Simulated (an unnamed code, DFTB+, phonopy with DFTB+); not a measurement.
**CdS (Fm-3m): a ladder of cost for phonons**

Wanted: phonons of CdS (Fm-3m) from tight binding beside DFT, with their cost.

Program: the unnamed code. Level of theory: DFT LDA, scalar-relativistic, plane waves, PAW (first level). Results are calculated unless marked as measured.

**1. The structure**

The structure is cubic, space group Fm-3m (No. 225). The conventional cell has a = 5.506 Å, b = 5.506 Å, c = 5.506 Å, α = 90.00°, β = 90.00°, γ = 90.00°. Nearest to Cd lie 6 S at 2.75 Å. Nearest to S lie 6 Cd at 2.75 Å. Farther neighbours and most contacts between anions are not listed.

**2. A probe with smearing**

A cheap run with smearing and empty bands tells whether the crystal has a gap, which sets the smearing width and the k meshes later on.

input.yaml

```yaml
crystal:
  lattice:
    - [-2.753244, 0.0, 2.753244]
    - [0.0, 2.753244, 2.753244]
    - [-2.753244, 2.753244, 0.0]
  atoms:
    - { symbol: Cd, position: [0.0, 0.0, 0.0] }
    - { symbol: S, position: [0.5, 0.5, 0.5] }
kpoints:
  mp_grid: { grid: [6, 6, 6] }
hamiltonian:
  xc: lda
scf:
  occupations: { method: gaussian, width: 0.1 }
output:
  forces: true
  stress: true
  eigenvalues: true
```

On the command line:

```
$ dft run input.yaml --threads 2 --pin off --max-ram 5120MiB --backend cpu --events-out ev --progress --plain --runs-dir out
```

Numbers of over 12 decimals in the logs are rounded to 6 here.

Output:

```text
Engine: dft, x86_64-unknown-linux-gnu
Pseudopotentials: kind: paw
Pseudopotential: Cd, paw, valence charge 20, recommended cutoff 420 eV (normal), Cd.paw
Pseudopotential: S, paw, valence charge 6, recommended cutoff 420 eV (normal), S.paw
Functional definition: SPW92
  exchange = slater_x
  correlation = pw_c
Crystal: 2 atoms, lattice volume = 41.741 Å³
Basis set: ecut = 420 eV, 869 PW (Γ)
Bands: 17, of which v1, the nominal top of the filled ones, is band 13 counted from 1 (12 counted from 0)
Symmetry: 48 space group operations
Space group: Fm-3m (ITA 225), of the structure as read, at distance tolerance 3.5e-5 Å
k-points: 16 of 216
Non-local potential: Cd, projectors of the file, l = 0: 3, l = 1: 2, l = 2: 2, l = 3: 1
Non-local potential: S, projectors of the file, l = 0: 2, l = 1: 2, l = 2: 2
PAW form: soft (Blöchl's): semilocal exchange-correlation on the pseudo side does not see the compensation charge
[...]
E_ewald      = -2955.687317
  E_core_change = 0.919766  (= ΣΔE_core)
  E_smearing   = -0.003161  (= −TS)
  E_closure    = -0.000000  (closes the sum)
  Σ components = -8988.409382   (vs F -8988.409382, Δ=0.00e0)
--- Forces (eV/Å), atoms counted from 1 ---
  atom   1  Cd     0.00000000     0.00000000     0.00000000
  atom   2  S     -0.00000000    -0.00000000     0.00000000
  max |Σ_I F_I| component: 2.91e-30 eV/Å
--- Stress (GPa, compression-positive) ---
       -6.842624       0.000000       0.000000
        0.000000      -6.842624       0.000000
        0.000000       0.000000      -6.842624
  P = ⅓ Tr σ = -6.8426 GPa (-68.426 kbar)
--- Band table (eV; the first three rows and the last of 16) ---
  k-point 0: bands = [... 9 lower, 1.5222, 8.3629, 8.3629, 8.3629, 9.6818, 18.2017, 18.2017, 18.2017]
  k-point 1: bands = [... 9 lower, 1.5706, 6.6363, 8.5287, 8.5287, 11.3762, 16.4334, 17.3451, 17.3451]
  k-point 2: bands = [... 9 lower, 1.6706, 4.9132, 8.8925, 8.8925, 12.4884, 15.4276, 15.5346, 15.5346]
  k-point 15: bands = [... 9 lower, 2.2907, 5.4339, 6.3171, 6.4535, 11.2849, 15.7681, 16.7654, 17.4766]
[key lines of the parts left out:]
SCF converged after 6 iterations
Free energy (F): -8988.409382 eV
Fermi energy:    9.156039 eV
```

Wall time 0.47 s (2 threads of Intel Xeon Platinum 8375C at 2.90GHz (Ice Lake), shared host); peak memory 0.33 GiB; 0.76 s of CPU time.

Worked out from the results:

- pressure: -6.843 GPa
- volume per atom: 20.87 Å³
- gap on the k-mesh: 0 eV

No gap opens on this mesh, so smearing is kept; the start stands at -6.8 GPa.

**3. Relaxation**

Harmonic phonons need atoms free of forces, and the cell at zero pressure is wanted, so the reference level first brings cell and atoms to rest.

input.yaml, the sections that differ from step 2:

```yaml
kpoints:
  mp_grid: { grid: [12, 12, 12] }
output:
  forces: true
  stress: true
  eigenvalues: true
  write_density: true
  write_potential: true
  elf: true
  volumetric_format: npy
relax:
  adjacent_minimum: "off"
  f_tol: 0.005
  max_steps: 80
  cell: { stress_tol: 0.05 }
# crystal, hamiltonian, scf: as in step 2
```

Output:

```text
[...]
Crystal: 2 atoms, lattice volume = 41.741 Å³
Basis set: ecut = 420 eV, 869 PW (Γ)
Bands: 17, of which v1, the nominal top of the filled ones, is band 13 counted from 1 (12 counted from 0)
Symmetry: 48 space group operations
[...]
k-points: 72 of 1728
[...]
SCF iter   1: F=—  HF=-8988.424555 eV  |F-HF|=—  |Δ(HF+E_count)|=         —  Δρ=8.89e-3  dr2=2.77e-2  ethr=1.77e-3  ⟨swp⟩=4.7  Hψ=5729  notcnv=0
[...]
SCF iter   6: F=-8988.415624 eV  HF=-8988.415624 eV  |F-HF|=7.28e-10  |Δ(HF+E_count)|=   2.73e-8  Δρ=3.38e-6  dr2=2.05e-9  ethr=2.27e-10  ⟨swp⟩=5.2  Hψ=6649  notcnv=0
SCF 1 converged in 6 iterations: F = -8988.415624 eV  dr2 = 2.05e-9
[...]
relax step   1: F+E_penalty+E_count = -8988.41562383 eV  Δ(F+E_penalty+E_count) = +0.000e0 eV  max|allowed force component| = 4.002e-30 eV/Å  Δτ_max = 0.0000 Å  P = -6.873 GPa  Ω = 41.741 Å³  (6 SCF iters, dr2 threshold 1.00e-7 eV, accepted)
[...]
relax step   2: F+E_penalty+E_count = -8988.46574812 eV  Δ(F+E_penalty+E_count) = -5.012e-2 eV  max|allowed force component| = 2.601e-30 eV/Å  Δτ_max = 0.0000 Å  P = +5.989 GPa  Ω = 35.962 Å³  energy of the carried Pulay correction = +8.426e-4 eV  (6 SCF iters, dr2 threshold 2.00e-7 eV, accepted)
[...]
relax step   4: F+E_penalty+E_count = -8988.50249965 eV  Δ(F+E_penalty+E_count) = -1.138e-3 eV  max|allowed force component| = 1.459e-29 eV/Å  Δτ_max = 0.0000 Å  P = -0.093 GPa  Ω = 38.095 Å³  energy of the carried Pulay correction = +5.174e-4 eV  (4 SCF iters, dr2 threshold 2.00e-7 eV, accepted)
[...]
relax step   6: F+E_penalty+E_count = -8988.50194242 eV  Δ(F+E_penalty+E_count) = +5.740e-4 eV  max|allowed force component| = 1.972e-30 eV/Å  Δτ_max = 0.0000 Å  P = -0.000 GPa  Ω = 38.057 Å³  stress off target by 4.22e-4 GPa  SCF on the basis re-selected at this cell (its energy is not comparable with the rows above)  (6 SCF iters)
basis re-selected at this cell: Δ(F+E_penalty+E_count) = +5.740e-4 eV, ΔP = +0.002 GPa vs the last step (what re-selecting the basis moved, of the pressure what is left beyond the Pulay correction that the steps carried, after the strain that the cell walked since its last selection, with what the two solves' SCF thresholds leave and, on support functions, any second-order correction that the steps lacked; it is no m [...]
SCF converged after 6 iterations
Free energy (F): -8988.501942 eV
[...]
Internal energy: -8988.501402 eV  (E = F + TS)
E sigma→0 (E₀):  -8988.501672 eV
Entropy (-TS):   -0.000540 eV (-0.270 meV/atom)
Fermi energy:    10.817285 eV
[...]
--- Stress (GPa, compression-positive) ---
       -0.000422       0.000000       0.000000
        0.000000      -0.000422       0.000000
        0.000000      -0.000000      -0.000422
  P = ⅓ Tr σ = -0.0004 GPa (-0.004 kbar)
--- Band table (eV; the first three rows and the last of 72) ---
  k-point 0: bands = [... 9 lower, 2.8701, 9.7535, 9.7535, 9.7535, 11.7059, 19.8116, 19.8116, 19.8116]
  k-point 1: bands = [... 9 lower, 2.8864, 9.0983, 9.8105, 9.8105, 12.3529, 19.0682, 19.7378, 19.7378]
  k-point 2: bands = [... 9 lower, 2.9330, 8.0049, 9.9694, 9.9694, 13.3723, 18.0595, 19.0633, 19.0633]
  k-point 71: bands = [... 9 lower, 3.8336, 7.0473, 7.0473, 7.4427, 14.1926, 17.3424, 18.2458, 18.2458]
--- Relaxed structure (5 steps of the walk, 5 accepted, 1 SCFs on fresh bases) ---
  F+E_penalty+E_count = -8988.50194242 eV   max|allowed force component| = 1.972e-30 eV/Å   (the final SCF, on the basis selected at the relaxed cell)
  cell:  # Å, volume = 38.0573 Å³
    - [-2.669742, 0, 2.669742]
    - [0, 2.669742, 2.669742]
    - [-2.669742, 2.669742, 0]
  atoms:
    - { symbol: Cd, position: [0, 0, 0] }
    - { symbol: S, position: [0.5, 0.5, 0.5] }
```

Wall time 7.1 s (2 threads); peak memory 0.42 GiB.

Step by step:

```tsv
step	energy less that of the first step (eV)	largest force component (eV/Å)	pressure (GPa)	volume (Å³)
1	0.0000	0.0000	-6.87	41.74
2	-0.0501	0.0000	5.99	35.96
3	-0.0857	0.0000	-0.91	38.44
4	-0.0869	0.0000	-0.09	38.09
5	-0.0869	0.0000	0.00	38.06
6*	-0.0863	0.0000	0.00	38.06
```

Relaxation steps marked * repeat the geometry before them on a plane-wave basis chosen anew for their cell, so energy and pressure can jump there.

Forces are held to the 48 operations that the run works with; a distortion that breaks them can't arise in this run.

```tsv
conventional cell, symmetrised	before	after	change
a (Å)	5.506	5.339	-3.0 %
b (Å)	5.506	5.339	-3.0 %
c (Å)	5.506	5.339	-3.0 %
volume (Å³/atom)	20.87	19.03	-8.8 %
```

Final coordinates:

```xyz
2
Lattice="-2.6697 0.0000 2.6697 0.0000 2.6697 2.6697 -2.6697 2.6697 0.0000" Properties=species:S:1:pos:R:3 pbc="T T T"
Cd    0.0000    0.0000    0.0000
S    -2.6697    2.6697    2.6697
```

Worked out from the results:

```
pressure        : -4.22e-4 GPa
volume per atom : 19.03 Å³
```

**4. Relaxing the cell and atoms**

The search is taken up again from its last cell.

Edit input.yaml of step 3 so:

```diff
@@ -2,5 +2,5 @@
   lattice:
-    - [-2.753244, 0.0, 2.753244]
-    - [0.0, 2.753244, 2.753244]
-    - [-2.753244, 2.753244, 0.0]
+    - [-2.6697420225, 0.0, 2.6697420225]
+    - [0.0, 2.6697420225, 2.6697420225]
+    - [-2.6697420225, 2.6697420225, 0.0]
   atoms:
```

Output:

```text
[...]
Crystal: 2 atoms, lattice volume = 38.057 Å³
Basis set: ecut = 420 eV, 725 PW (Γ)
Bands: 17, of which v1, the nominal top of the filled ones, is band 13 counted from 1 (12 counted from 0)
Symmetry: 48 space group operations
[...]
k-points: 72 of 1728
[...]
SCF iter   1: F=—  HF=-8988.509421 eV  |F-HF|=—  |Δ(HF+E_count)|=         —  Δρ=8.98e-3  dr2=2.27e-2  ethr=1.77e-3  ⟨swp⟩=4.6  Hψ=5746  notcnv=0
[...]
SCF iter   6: F=-8988.501942 eV  HF=-8988.501942 eV  |F-HF|=1.20e-9  |Δ(HF+E_count)|=   2.37e-8  Δρ=2.78e-6  dr2=1.95e-9  ethr=1.43e-10  ⟨swp⟩=4.8  Hψ=6462  notcnv=0
SCF 1 converged in 6 iterations: F = -8988.501942 eV  dr2 = 1.95e-9
[...]
relax step   1: F+E_penalty+E_count = -8988.50194242 eV  Δ(F+E_penalty+E_count) = +0.000e0 eV  max|allowed force component| = 3.303e-30 eV/Å  Δτ_max = 0.0000 Å  P = -0.000 GPa  Ω = 38.057 Å³  (6 SCF iters, dr2 threshold 1.00e-7 eV, accepted)
[...]
SCF 2 converged in 4 iterations: F = -8988.501942 eV  dr2 = 5.44e-12
relax step   2: F+E_penalty+E_count = -8988.50194242 eV  Δ(F+E_penalty+E_count) = -6.276e-10 eV  max|allowed force component| = 3.616e-31 eV/Å  Δτ_max = 0.0000 Å  P = -0.000 GPa  Ω = 38.057 Å³  stress off target by 4.27e-4 GPa  SCF on the basis re-selected at this cell (its energy is not comparable with the rows above)  (4 SCF iters)
basis re-selected at this cell: Δ(F+E_penalty+E_count) = -6.276e-10 eV, ΔP = -0.000 GPa vs the last step (what re-selecting the basis moved, of the pressure what is left beyond the Pulay correction that the steps carried, after the strain that the cell walked since its last selection, with what the two solves' SCF thresholds leave and, on support functions, any second-order correction that the steps lacked; it is no  [...]
SCF converged after 4 iterations
Free energy (F): -8988.501942 eV
[...]
Internal energy: -8988.501402 eV  (E = F + TS)
E sigma→0 (E₀):  -8988.501672 eV
Entropy (-TS):   -0.000540 eV (-0.270 meV/atom)
Fermi energy:    10.817284 eV
[...]
--- Stress (GPa, compression-positive) ---
       -0.000427       0.000000       0.000000
        0.000000      -0.000427       0.000000
        0.000000       0.000000      -0.000427
  P = ⅓ Tr σ = -0.0004 GPa (-0.004 kbar)
--- Band table (eV; the first three rows and the last of 72) ---
  k-point 0: bands = [... 9 lower, 2.8701, 9.7535, 9.7535, 9.7535, 11.7059, 19.8116, 19.8116, 19.8116]
  k-point 1: bands = [... 9 lower, 2.8864, 9.0983, 9.8105, 9.8105, 12.3529, 19.0682, 19.7378, 19.7378]
  k-point 2: bands = [... 9 lower, 2.9330, 8.0049, 9.9694, 9.9694, 13.3723, 18.0595, 19.0633, 19.0633]
  k-point 71: bands = [... 9 lower, 3.8336, 7.0473, 7.0473, 7.4427, 14.1926, 17.3424, 18.2458, 18.2458]
--- Relaxed structure (1 steps of the walk, 1 accepted, 1 SCFs on fresh bases) ---
[...]
cell:  # Å, volume = 38.0573 Å³
    - [-2.6697420225, 0.0, 2.6697420225]
    - [0.0, 2.6697420225, 2.6697420225]
    - [-2.6697420225, 2.6697420225, 0.0]
  atoms:
    - { symbol: Cd, position: [0.0, 0.0, 0.0] }
    - { symbol: S, position: [0.5, 0.5, 0.5] }
```

It took 2.4 s on 2 threads; peak memory 0.41 GiB.

Little changed from the start: no atom moved by 0.005 Å and no cell edge by 0.1 %.

Numbers from this step:

| Item | Value |
| --- | --- |
| pressure | -4.27e-4 GPa |

**5. Tight relaxation**

Linear response wants forces and stress near zero, so the relaxation is tightened. Mesh or smearing change with it, which can move the cell a little.

input.yaml, the sections that differ from step 4:

```yaml
scf:
  occupations: { method: methfessel_paxton, width: 0.15 }
output:
  forces: true
  stress: true
  eigenvalues: true
relax:
  adjacent_minimum: "off"
  f_tol: 0.001
  max_steps: 60
  cell: { stress_tol: 0.01 }
# crystal, kpoints, hamiltonian: as in step 4
```

Output:

```text
[...]
Crystal: 2 atoms, lattice volume = 38.057 Å³
Basis set: ecut = 420 eV, 725 PW (Γ)
Bands: 17, of which v1, the nominal top of the filled ones, is band 13 counted from 1 (12 counted from 0)
Symmetry: 48 space group operations
[...]
k-points: 72 of 1728
[...]
SCF iter   1: F=—  HF=-8988.508635 eV  |F-HF|=—  |Δ(HF+E_count)|=         —  Δρ=8.97e-3  dr2=2.26e-2  ethr=1.77e-3  ⟨swp⟩=4.6  Hψ=5719  notcnv=0
[...]
SCF iter   6: F=-8988.501168 eV  HF=-8988.501168 eV  |F-HF|=1.72e-9  |Δ(HF+E_count)|=   1.68e-8  S|Δr|=    0.00e0  Δρ=2.87e-6  dr2=2.50e-9  ethr=1.55e-10  ⟨swp⟩=2.1  Hψ=3778  notcnv=0
SCF 1 converged in 6 iterations: F = -8988.501168 eV  dr2 = 2.50e-9
[...]
relax step   1: F+E_penalty+E_count = -8988.50116835 eV  Δ(F+E_penalty+E_count) = +0.000e0 eV  max|allowed force component| = 3.558e-30 eV/Å  Δτ_max = 0.0000 Å  P = -0.005 GPa  Ω = 38.057 Å³  (6 SCF iters, dr2 threshold 1.00e-7 eV, accepted)
[...]
SCF 2 converged in 5 iterations: F = -8988.501168 eV  dr2 = 1.98e-14
relax step   2: F+E_penalty+E_count = -8988.50116835 eV  Δ(F+E_penalty+E_count) = -9.295e-10 eV  max|allowed force component| = 3.501e-30 eV/Å  Δτ_max = 0.0000 Å  P = -0.005 GPa  Ω = 38.057 Å³  stress off target by 4.56e-3 GPa  SCF on the basis re-selected at this cell (its energy is not comparable with the rows above)  (5 SCF iters)
[...]
SCF converged after 5 iterations
Stability not checked: this state was not tested for a lower state beside it, because cold or Methfessel-Paxton smearing, or corrected tetrahedra, fill the levels in a way that the test cannot read (fill_not_monotonic; see scf.lower_state_search)
Free energy (F): -8988.501168 eV
[...]
Internal energy: -8988.501903 eV  (E = F + TS)
E sigma→0 (E₀):  -8988.501352 eV
Entropy (-TS):   0.000734 eV (0.367 meV/atom)
Fermi energy:    10.782720 eV
[...]
--- Stress (GPa, compression-positive) ---
       -0.004556       0.000000       0.000000
        0.000000      -0.004556      -0.000000
        0.000000      -0.000000      -0.004556
  P = ⅓ Tr σ = -0.0046 GPa (-0.046 kbar)
--- Band table (eV; the first three rows and the last of 72) ---
  k-point 0: bands = [... 9 lower, 2.8699, 9.7536, 9.7536, 9.7536, 11.7060, 19.8117, 19.8117, 19.8117]
  k-point 1: bands = [... 9 lower, 2.8862, 9.0984, 9.8107, 9.8107, 12.3530, 19.0682, 19.7378, 19.7378]
  k-point 2: bands = [... 9 lower, 2.9328, 8.0050, 9.9695, 9.9695, 13.3723, 18.0596, 19.0633, 19.0633]
  k-point 71: bands = [... 9 lower, 3.8334, 7.0474, 7.0474, 7.4428, 14.1927, 17.3424, 18.2459, 18.2459]
--- Relaxed structure (1 steps of the walk, 1 accepted, 1 SCFs on fresh bases) ---
[...]
cell:  # Å, volume = 38.0573 Å³
    - [-2.6697420225, 0.0, 2.6697420225]
    - [0.0, 2.6697420225, 2.6697420225]
    - [-2.6697420225, 2.6697420225, 0.0]
  atoms:
    - { symbol: Cd, position: [0.0, 0.0, 0.0] }
    - { symbol: S, position: [0.5, 0.5, 0.5] }
```

Elapsed: 2.5 s, on 2 threads; peak memory 0.41 GiB.

Little changed from the start: no atom moved by 0.005 Å and no cell edge by 0.1 %.

Numbers from this step:

| Quantity | Value |
| --- | --- |
| pressure | -0.004556 GPa |

The pressure is down to 0.005 GPa, small enough for phonons.

[end of part 1 of 4]

[Host names and launcher messages were left out of these logs when they were recorded.]

[Logs are printed without paths, hosts, clocks, repeated set-up lines and the standing remarks that a program may print on its own settings, such as how far it seeks lower states.]

[Hosts, paths, dates, database ids (printed as entryN), source tags and the programs' standing remarks are cut or masked in the printed files.]
